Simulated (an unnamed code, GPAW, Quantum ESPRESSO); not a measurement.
# Trilayer ABC graphene: surface electronic structure, part 5 of 6

How far below the vacuum do the levels of trilayer ABC graphene lie, and where along the normal do they sit?

From the literature, measured:
- Work function, 3 ML region: 4.45 eV (threshold X-PEEM, erfc fit, Schottky corrected; furnace (CCS) grown on 6H-SiC(000-1), 3 ML region; local micron-scale region on SiC; graphene electron-doped by interface charge transfer; Schottky-corrected threshold). “Microscopic correlation between chemical and electronic states in epitaxial graphene on SiC(000-1)”, 2011, arxiv:1104.1359.

unnamed code, Quantum ESPRESSO 7.5 and GPAW 26.7.0; DFT, LDA, plane-wave PAW, default files, scalar-relativistic (the session's first sound run).

So far, work function, upper face (eV): step 3 (relaxing the atoms, LDA) 4.60; step 4 (bands by layer, LDA) 4.60; step 6 (Quantum ESPRESSO: planar potential) 4.61.

### 8. Quantum ESPRESSO: bands

Level of this step: DFT, LDA, plane waves, ultrasoft GBRV pseudopotentials, scalar-relativistic (Quantum ESPRESSO).

The bands are solved at chosen points on the fixed potential, and their plane-wave coefficients give each state's share by layer.

Contents of bands.in:

```
&control
  calculation = 'bands'
  prefix = 'pes'
  outdir = './tmp'
  pseudo_dir = './pp'
  verbosity = 'high'
/
&system
  ibrav = 0
  nat = 6
  ntyp = 1
  ecutwfc = 40.0
  ecutrho = 200.0
  occupations = 'smearing'
  nbnd = 20
  smearing = 'fd'
  degauss = 0.00367
/
&electrons
  conv_thr = 6e-09
  mixing_beta = 0.3
  electron_maxstep = 120
  mixing_mode = 'local-TF'
  diago_full_acc = .true.
/
ATOMIC_SPECIES
C 12.0110 c_lda_v1.2.uspp.F.UPF
CELL_PARAMETERS angstrom
 2.456057423 -0.000000000 0.000000000
 -1.228028711 2.127008121 0.000000000
 0.000000000 0.000000000 21.747575083
ATOMIC_POSITIONS crystal
C 0.000000000 0.000000000 0.641603810
C 0.333333333 0.666666667 0.641538898
C 0.333333333 0.666666667 0.500070773
C 0.666666667 0.333333333 0.499929227
C 0.666666667 0.333333333 0.358461102
C -0.000000000 -0.000000000 0.358396190
K_POINTS crystal
48
 0.33333333 0.33333333 0.00000000 1
 0.31666667 0.31666667 0.00000000 1
 0.30000000 0.30000000 0.00000000 1
 0.28333333 0.28333333 0.00000000 1
 0.26666667 0.26666667 0.00000000 1
 0.25000000 0.25000000 0.00000000 1
 ! [... 40 more points ...]
 0.36666667 0.26666667 0.00000000 1
 0.35000000 0.30000000 0.00000000 1
```

On the command line:

```console
$ OMP_NUM_THREADS=1 mpirun -n 4 pw.x -nk 4 -in bands.in > bands.out
```

Output:

```text
[banner, memory and clock lines left out]
Program PWSCF v.7.5 starts

          URL

     Atomic positions and unit cell read from directory:
     ./tmp/pes.save/

     Message from routine setup:
     using ibrav=0 with symmetry is DISCOURAGED, use correct ibrav instead

     G-vector sticks info

     bravais-lattice index     =            0
     lattice parameter (alat)  =       4.6413  a.u.
     unit-cell volume          =     766.6817 (a.u.)^3
     number of atoms/cell      =            6
     number of atomic types    =            1
     number of electrons       =        24.00
     number of Kohn-Sham states=           20
     kinetic-energy cutoff     =      40.0000  Ry
     charge density cutoff     =     200.0000  Ry
     Exchange-correlation= SLA  PZ   NOGX NOGC
                           (   1   1   0   0   0   0   0)

     celldm(1)=   4.641276  celldm(2)=   0.000000  celldm(3)=   0.000000
     celldm(4)=   0.000000  celldm(5)=   0.000000  celldm(6)=   0.000000

     crystal axes: (cart. coord. in units of alat)
               a(1) = (   1.000000  -0.000000   0.000000 )
               a(2) = (  -0.500000   0.866025   0.000000 )
               a(3) = (   0.000000   0.000000   8.854669 )

     reciprocal axes: (cart. coord. in units 2 pi/alat)
               b(1) = (  1.000000  0.577350 -0.000000 )
               b(2) = (  0.000000  1.154701 -0.000000 )
               b(3) = ( -0.000000 -0.000000  0.112935 )

     PseudoPot. # 1 for C  read from file:
     ./pp/c_lda_v1.2.uspp.F.UPF
     Pseudo is Ultrasoft + core correction, Zval =  4.0
     Generated by new atomic code, or converted to UPF format
     Using radial grid of  721 points,  4 beta functions with:
                l(1) =   0
                l(2) =   0
                l(3) =   1
                l(4) =   1
     Q(r) pseudized with  8 coefficients,  rinner =    1.100   1.100   1.100

     atomic species   valence    mass     pseudopotential
     C                 4.00    12.01100     C ( 1.00)

     12 Sym. Ops., with inversion, found

                                    s                        frac. trans.

      isym =  1     identity

 cryst.   s( 1) = (     1          0          0      )
                  (     0          1          0      )
                  (     0          0          1      )

 cart.    s( 1) = (  1.0000000 -0.0000000  0.0000000 )
                  (  0.0000000  1.0000000  0.0000000 )
                  (  0.0000000  0.0000000  1.0000000 )

      isym =  2     180 deg rotation - cart. axis [1,0,0]

 cryst.   s( 2) = (     1          0          0      )
                  (    -1         -1          0      )
                  (     0          0         -1      )

 cart.    s( 2) = (  1.0000000 -0.0000000  0.0000000 )
                  (  0.0000000 -1.0000000  0.0000000 )
                  (  0.0000000  0.0000000 -1.0000000 )

      isym =  3     120 deg rotation - cryst. axis [0,0,1]

 cryst.   s( 3) = (     0          1          0      )
                  (    -1         -1          0      )
                  (     0          0          1      )

 cart.    s( 3) = ( -0.5000000 -0.8660254  0.0000000 )
                  (  0.8660254 -0.5000000  0.0000000 )
                  (  0.0000000  0.0000000  1.0000000 )

      isym =  4     120 deg rotation - cryst. axis [0,0,-1]

 cryst.   s( 4) = (    -1         -1          0      )
                  (     1          0          0      )
                  (     0          0          1      )

 cart.    s( 4) = ( -0.5000000  0.8660254  0.0000000 )
                  ( -0.8660254 -0.5000000  0.0000000 )
                  (  0.0000000  0.0000000  1.0000000 )

      isym =  5     180 deg rotation - cryst. axis [0,1,0]

 cryst.   s( 5) = (    -1         -1          0      )
[...]
cart.    s( 5) = ( -0.5000000 -0.8660254  0.0000000 )
[...]
isym =  6     180 deg rotation - cryst. axis [1,1,0]

 cryst.   s( 6) = (     0          1          0      )
[...]
cart.    s( 6) = ( -0.5000000  0.8660254  0.0000000 )
[...]
isym =  7     inversion

 cryst.   s( 7) = (    -1          0          0      )
[...]
cart.    s( 7) = ( -1.0000000  0.0000000  0.0000000 )
[...]
isym =  8     inv. 180 deg rotation - cart. axis [1,0,0]

 cryst.   s( 8) = (    -1          0          0      )
[...]
cart.    s( 8) = ( -1.0000000  0.0000000  0.0000000 )
[...]
isym =  9     inv. 120 deg rotation - cryst. axis [0,0,1]

 cryst.   s( 9) = (     0         -1          0      )
[...]
cart.    s( 9) = (  0.5000000  0.8660254  0.0000000 )
[...]
isym = 10     inv. 120 deg rotation - cryst. axis [0,0,-1]

 cryst.   s(10) = (     1          1          0      )
[...]
cart.    s(10) = (  0.5000000 -0.8660254  0.0000000 )
[...]
isym = 11     inv. 180 deg rotation - cryst. axis [0,1,0]

 cryst.   s(11) = (     1          1          0      )
                  (     0         -1          0      )
                  (     0          0          1      )

 cart.    s(11) = (  0.5000000  0.8660254  0.0000000 )
                  (  0.8660254 -0.5000000  0.0000000 )
                  (  0.0000000  0.0000000  1.0000000 )

      isym = 12     inv. 180 deg rotation - cryst. axis [1,1,0]

 cryst.   s(12) = (     0         -1          0      )
                  (    -1          0          0      )
                  (     0          0          1      )

 cart.    s(12) = (  0.5000000 -0.8660254  0.0000000 )
                  ( -0.8660254 -0.5000000  0.0000000 )
                  (  0.0000000  0.0000000  1.0000000 )

   Cartesian axes

     site n.     atom                  positions (alat units)
         1        C      tau(   1) = (   0.0000000   0.0000000   5.6811893  )
         2        C      tau(   2) = (  -0.0000000   0.5773503   5.6806145  )
         3        C      tau(   3) = (  -0.0000000   0.5773503   4.4279611  )
         4        C      tau(   4) = (   0.5000000   0.2886751   4.4267077  )
         5        C      tau(   5) = (   0.5000000   0.2886751   3.1740543  )
         6        C      tau(   6) = (   0.0000000   0.0000000   3.1734796  )

   Crystallographic axes

     site n.     atom                  positions (cryst. coord.)
         1        C      tau(   1) = (  0.0000000  0.0000000  0.6416038  )
         2        C      tau(   2) = (  0.3333333  0.6666667  0.6415389  )
         3        C      tau(   3) = (  0.3333333  0.6666667  0.5000708  )
         4        C      tau(   4) = (  0.6666667  0.3333333  0.4999292  )
[...]
k(    8) = (   0.2166667   0.3752777   0.0000000), wk =   0.0416667
        k(    9) = (   0.2000000   0.3464102   0.0000000), wk =   0.0416667
        k(   10) = (   0.1833333   0.3175426   0.0000000), wk =   0.0416667
        k(   11) = (   0.1666667   0.2886751   0.0000000), wk =   0.0416667
        k(   12) = (   0.1500000   0.2598076   0.0000000), wk =   0.0416667
        k(   13) = (   0.1333333   0.2309401   0.0000000), wk =   0.0416667
        k(   14) = (   0.1166667   0.2020726   0.0000000), wk =   0.0416667
        k(   15) = (   0.1000000   0.1732051   0.0000000), wk =   0.0416667
        k(   16) = (   0.0833333   0.1443376   0.0000000), wk =   0.0416667
[...]
cryst. coord.
[...]
k(   41) = (   0.4666667   0.0666667   0.0000000), wk =   0.0416667
        k(   42) = (   0.4500000   0.1000000   0.0000000), wk =   0.0416667
        k(   43) = (   0.4333333   0.1333333   0.0000000), wk =   0.0416667
        k(   44) = (   0.4166667   0.1666667   0.0000000), wk =   0.0416667
        k(   45) = (   0.4000000   0.2000000   0.0000000), wk =   0.0416667
        k(   46) = (   0.3833333   0.2333333   0.0000000), wk =   0.0416667
        k(   47) = (   0.3666667   0.2666667   0.0000000), wk =   0.0416667
        k(   48) = (   0.3500000   0.3000000   0.0000000), wk =   0.0416667

     Dense  grid:    36713 G-vectors     FFT dimensions: (  24,  24, 192)

     Smooth grid:    26313 G-vectors     FFT dimensions: (  20,  20, 180)

     The potential is recalculated from file :
     ./tmp/pes.save/charge-density

     negative rho (up, down):  1.273E-04 0.000E+00
     Starting wfcs are   24 randomized atomic wfcs

     Band Structure Calculation
     Davidson diagonalization with overlap

     Computing kpt #:     1  of    12 on this pool

     Computing kpt #:     2  of    12 on this pool

     Computing kpt #:     3  of    12 on this pool
     c_bands:  1 eigenvalues not converged

     Computing kpt #:     4  of    12 on this pool

     Computing kpt #:     5  of    12 on this pool

     Computing kpt #:     6  of    12 on this pool

     Computing kpt #:     7  of    12 on this pool

     Computing kpt #:     8  of    12 on this pool

     Computing kpt #:     9  of    12 on this pool

     Computing kpt #:    10  of    12 on this pool

     Computing kpt #:    11  of    12 on this pool

     Computing kpt #:    12  of    12 on this pool

     ethr =  2.50E-11,  avg # of iterations = 66.8

     End of band structure calculation

          k = 0.3333 0.5774 0.0000 (  3213 PWs)   bands (ev):

   -11.8219 -11.8219 -11.7138 -11.7079 -11.6256 -11.6256  -9.9768  -9.9656
    -9.9656   0.1141   0.1141   0.6517   0.6994   1.2228   1.2228  11.0419
    11.0860  11.0860  13.3402  13.3976

          k = 0.3167 0.5485 0.0000 (  3223 PWs)   bands (ev):

   -12.2637 -12.1482 -12.0452 -11.4434 -11.3695 -11.3095  -9.8756  -9.8362
    -9.8153  -0.3656   0.0743   0.5740   0.8527   1.2926   1.5794  11.0418
    11.1242  11.1818  13.0320  13.4006

          k = 0.3000 0.5196 0.0000 (  3237 PWs)   bands (ev):

   -12.8270 -12.6915 -12.5682 -11.0668 -10.9964 -10.9369  -9.5969  -9.5458
    -9.5159  -0.9711  -0.3865   0.2086   1.3265   1.7294   2.0756  11.0873
    11.2255  11.3709  12.4291  13.3564

          k = 0.2833 0.4907 0.0000 (  3243 PWs)   bands (ev):

   -13.4143 -13.2668 -13.1308 -10.6573 -10.5899 -10.5325  -9.2281  -9.1741
    -9.1414  -1.6055  -0.9354  -0.2499   1.8852   2.2705   2.6268  11.0892
    11.3388  11.6085  11.7095  12.8352

          k = 0.2667 0.4619 0.0000 (  3243 PWs)   bands (ev):

   -13.9961 -13.8395 -13.6941 -10.2171 -10.1524 -10.0977  -8.8063  -8.7526
    -8.7196  -2.2454  -1.5111  -0.7470   2.4919   2.8650   3.2195  10.8475
    10.9506  11.3860  11.8465  12.3608

          k = 0.2500 0.4330 0.0000 (  3265 PWs)   bands (ev):

   -14.5594 -14.3953 -14.2420  -9.7473  -9.6855  -9.6336  -8.3477  -8.2957
    -8.2635  -2.8771  -2.0920  -1.2614   3.1376   3.5006   3.8482  10.2024
    10.3210  11.2044  11.6380  11.9622

          k = 0.2333 0.4041 0.0000 (  3289 PWs)   bands (ev):

   -15.0975 -14.9266 -14.7663  -9.2491  -9.1902  -9.1413  -7.8613  -7.8116
    -7.7809  -3.4909  -2.6646  -1.7783   3.8174   4.1706   4.5081   9.4797
     9.6808  10.6215  11.1822  11.6369

          k = 0.2167 0.3753 0.0000 (  3291 PWs)   bands (ev):

   -15.6061 -15.4291 -15.2624  -8.7242  -8.6682  -8.6223  -7.3538  -7.3070
    -7.2779  -4.0795  -3.2193  -2.2866   4.5263   4.8697   5.1947   8.7936
     9.0280   9.9287  10.7490  11.0421

          k = 0.2000 0.3464 0.0000 (  3287 PWs)   bands (ev):

[...]
8.3987   9.2646  10.2736  10.4197

          k = 0.1833 0.3175 0.0000 (  3285 PWs)   bands (ev):

[...]
7.8074   8.6473   9.7899   9.8253

          k = 0.1667 0.2887 0.0000 (  3275 PWs)   bands (ev):

[...]
7.3539   8.0812   9.2738   9.3226

          k = 0.1500 0.2598 0.0000 (  3283 PWs)   bands (ev):

[...]
7.8307   8.0762   8.7705   8.8865

          k = 0.1333 0.2309 0.0000 (  3289 PWs)   bands (ev):

[...]
8.3171   8.4847   8.5690   8.7831

          k = 0.1167 0.2021 0.0000 (  3287 PWs)   bands (ev):

[...]
8.1263   8.9896   9.2811   9.3731

          k = 0.1000 0.1732 0.0000 (  3285 PWs)   bands (ev):

[...]
7.8163   9.4079   9.5091   9.5410

          k = 0.0833 0.1443 0.0000 (  3299 PWs)   bands (ev):

[...]
7.5527   9.2467   9.3661   9.4071

[...]
k = 0.4667 0.3464 0.0000 (  3266 PWs)   bands (ev):

[...]
8.7310   8.9994  12.1497  12.1724

          k = 0.4500 0.3753 0.0000 (  3272 PWs)   bands (ev):

[...]
9.2628   9.5432  12.2454  12.2648

          k = 0.4333 0.4041 0.0000 (  3252 PWs)   bands (ev):

[...]
9.9447  10.2497  12.2475  12.3703

          k = 0.4167 0.4330 0.0000 (  3242 PWs)   bands (ev):

[...]
10.7125  11.0704  12.0219  12.3810

          k = 0.4000 0.4619 0.0000 (  3254 PWs)   bands (ev):

   -12.8614 -12.7825 -12.7049 -11.9798 -11.9113 -11.8789  -8.2350  -8.1512
    -8.0777  -1.2968  -0.9379  -0.4850   1.9062   2.0988   2.1344  11.1482
    11.3461  11.8154  11.8381  12.3569

          k = 0.3833 0.4907 0.0000 (  3232 PWs)   bands (ev):

   -12.6447 -12.5673 -12.4914 -11.7917 -11.7310 -11.7063  -8.8590  -8.7726
    -8.6962  -0.9885  -0.6385  -0.1850   1.7290   1.8534   1.9240  11.3059
    11.4260  11.6678  12.2866  12.7887

          k = 0.3667 0.5196 0.0000 (  3224 PWs)   bands (ev):

   -12.3953 -12.3201 -12.2456 -11.6154 -11.5706 -11.5629  -9.4338  -9.3543
    -9.2833  -0.6378  -0.3046   0.1527   1.3571   1.6501   1.6717  11.1328
    11.2748  11.3957  12.8989  13.1003

          k = 0.3500 0.5485 0.0000 (  3226 PWs)   bands (ev):

   -12.1142 -12.0427 -11.9684 -11.5424 -11.5201 -11.5110  -9.8530  -9.8019
    -9.7573  -0.2531   0.0333   0.5053   0.9176   1.3401   1.4520  11.0438
    11.1366  11.1826  13.2421  13.2814

     XML data file, pseudopotentials, collected wavefunctions

```

A(k,E), total over k along the path and E. Zero: Fermi level.

Ten even steps from '_' (0.00 eV⁻¹) to '@' (5.76 eV⁻¹), each cell a mean:
```
______::..____________..::..____________..::________________
______--__________________________________::..______________
____::::__________________________________..::....__________
____--______________________________________::--==--::______
__::::______________________________________..::::--====..__
::--________________________________________________..::==::
==..____________________________________________________::==
==..____________________________________________________..==
--::__________________________________________________..--==
..::..______________________________________________..----..
__......______________________________________....::----..__
____::..________________..________________..::------::..____
____......__________..==%%++..____________..::--::::________
______......______..**@@##@@##::________....::______________
______......______++##......****::____....::________________
________......__--**::______::==++::....::..________________
________......::++==__________--::++==::::__________________
__________..::++++..__________..==--++++::__________________
__________..==++++::..________..==::::++++--....____________
__________..++**::....::..::....::++::....--++++==__________
__________--====....__________....--::________..----________
________..--==..............::....::::____________--..______
```
Columns: k along the path (Å⁻¹) from 0 to 4.04; rows upwards: E (eV) from -7.7 to 3.7.

Peaks of A(k,E) at the labelled points: for each region the eleven nearest the zero at most, each over 6 % of that point's highest, and the highest may be left out; weight and spread sum the levels within three half widths or 0.3 eV, so near peaks share levels. Peaks of the spectral function:

```csv
point,weight on,E (eV),A (1/eV),weight near the peak,rms spread of levels (eV)
K,total,-0.56,3.645,4,0.281
K,total,0,3.872,6,0.453
K,total,0.54,3.666,4,0.274
K,top,-0.54,0.966,1.455,0.264
K,top,0,1.721,1.99,0.395
K,top,0.54,1.063,1.514,0.262
K,middle,-0.56,1.722,1.09,0.108
K,middle,0.54,1.54,0.973,0.113
Γ,total,-6.56,1.668,1,0
Γ,total,-3,9.52,6,0.013
Γ,top,-6.56,0.452,0.264,0
Γ,top,-3,3.178,2,0.011
Γ,middle,-6.56,0.763,0.473,0
Γ,middle,-3,3.163,1.999,0.015
M,total,-6.42,4.636,3,0.036
M,total,-2.82,2.076,2,0.187
M,total,-2.48,2.225,3,0.34
M,total,-2.02,1.967,2,0.228
M,total,1.34,1.947,2,0.247
M,total,1.88,2.522,3,0.307
M,top,-6.4,1.559,1,0.031
M,top,-2.46,0.928,1.007,0.302
M,top,-2.04,0.64,0.784,0.223
M,top,1.36,0.628,0.785,0.241
M,top,1.84,0.982,1.01,0.28
M,middle,-6.42,1.524,0.999,0.044
M,middle,-2.84,0.938,0.595,0.094
M,middle,-2.02,0.688,0.432,0.134
M,middle,1.34,0.692,0.43,0.148
M,middle,2.06,0.951,0.594,0.063
```

Levels are drawn here with a half width of 0.2 eV, so heights of A(k,E) don't compare between steps with other widths.

[end of part 5 of 6]

[Logs are printed without paths, hosts, clocks, repeated set-up lines and the standing remarks that a program may print on its own settings, such as how far it seeks lower states.]

[Hosts, paths, dates, database ids (printed as entryN), source tags and the programs' standing remarks are cut or masked in the printed files.]

[Maps of the electrostatic potential energy from the unnamed code leave out the sawtooth potential of an applied field or a dipole correction, so their vacuum need not be flat; work functions include it.]
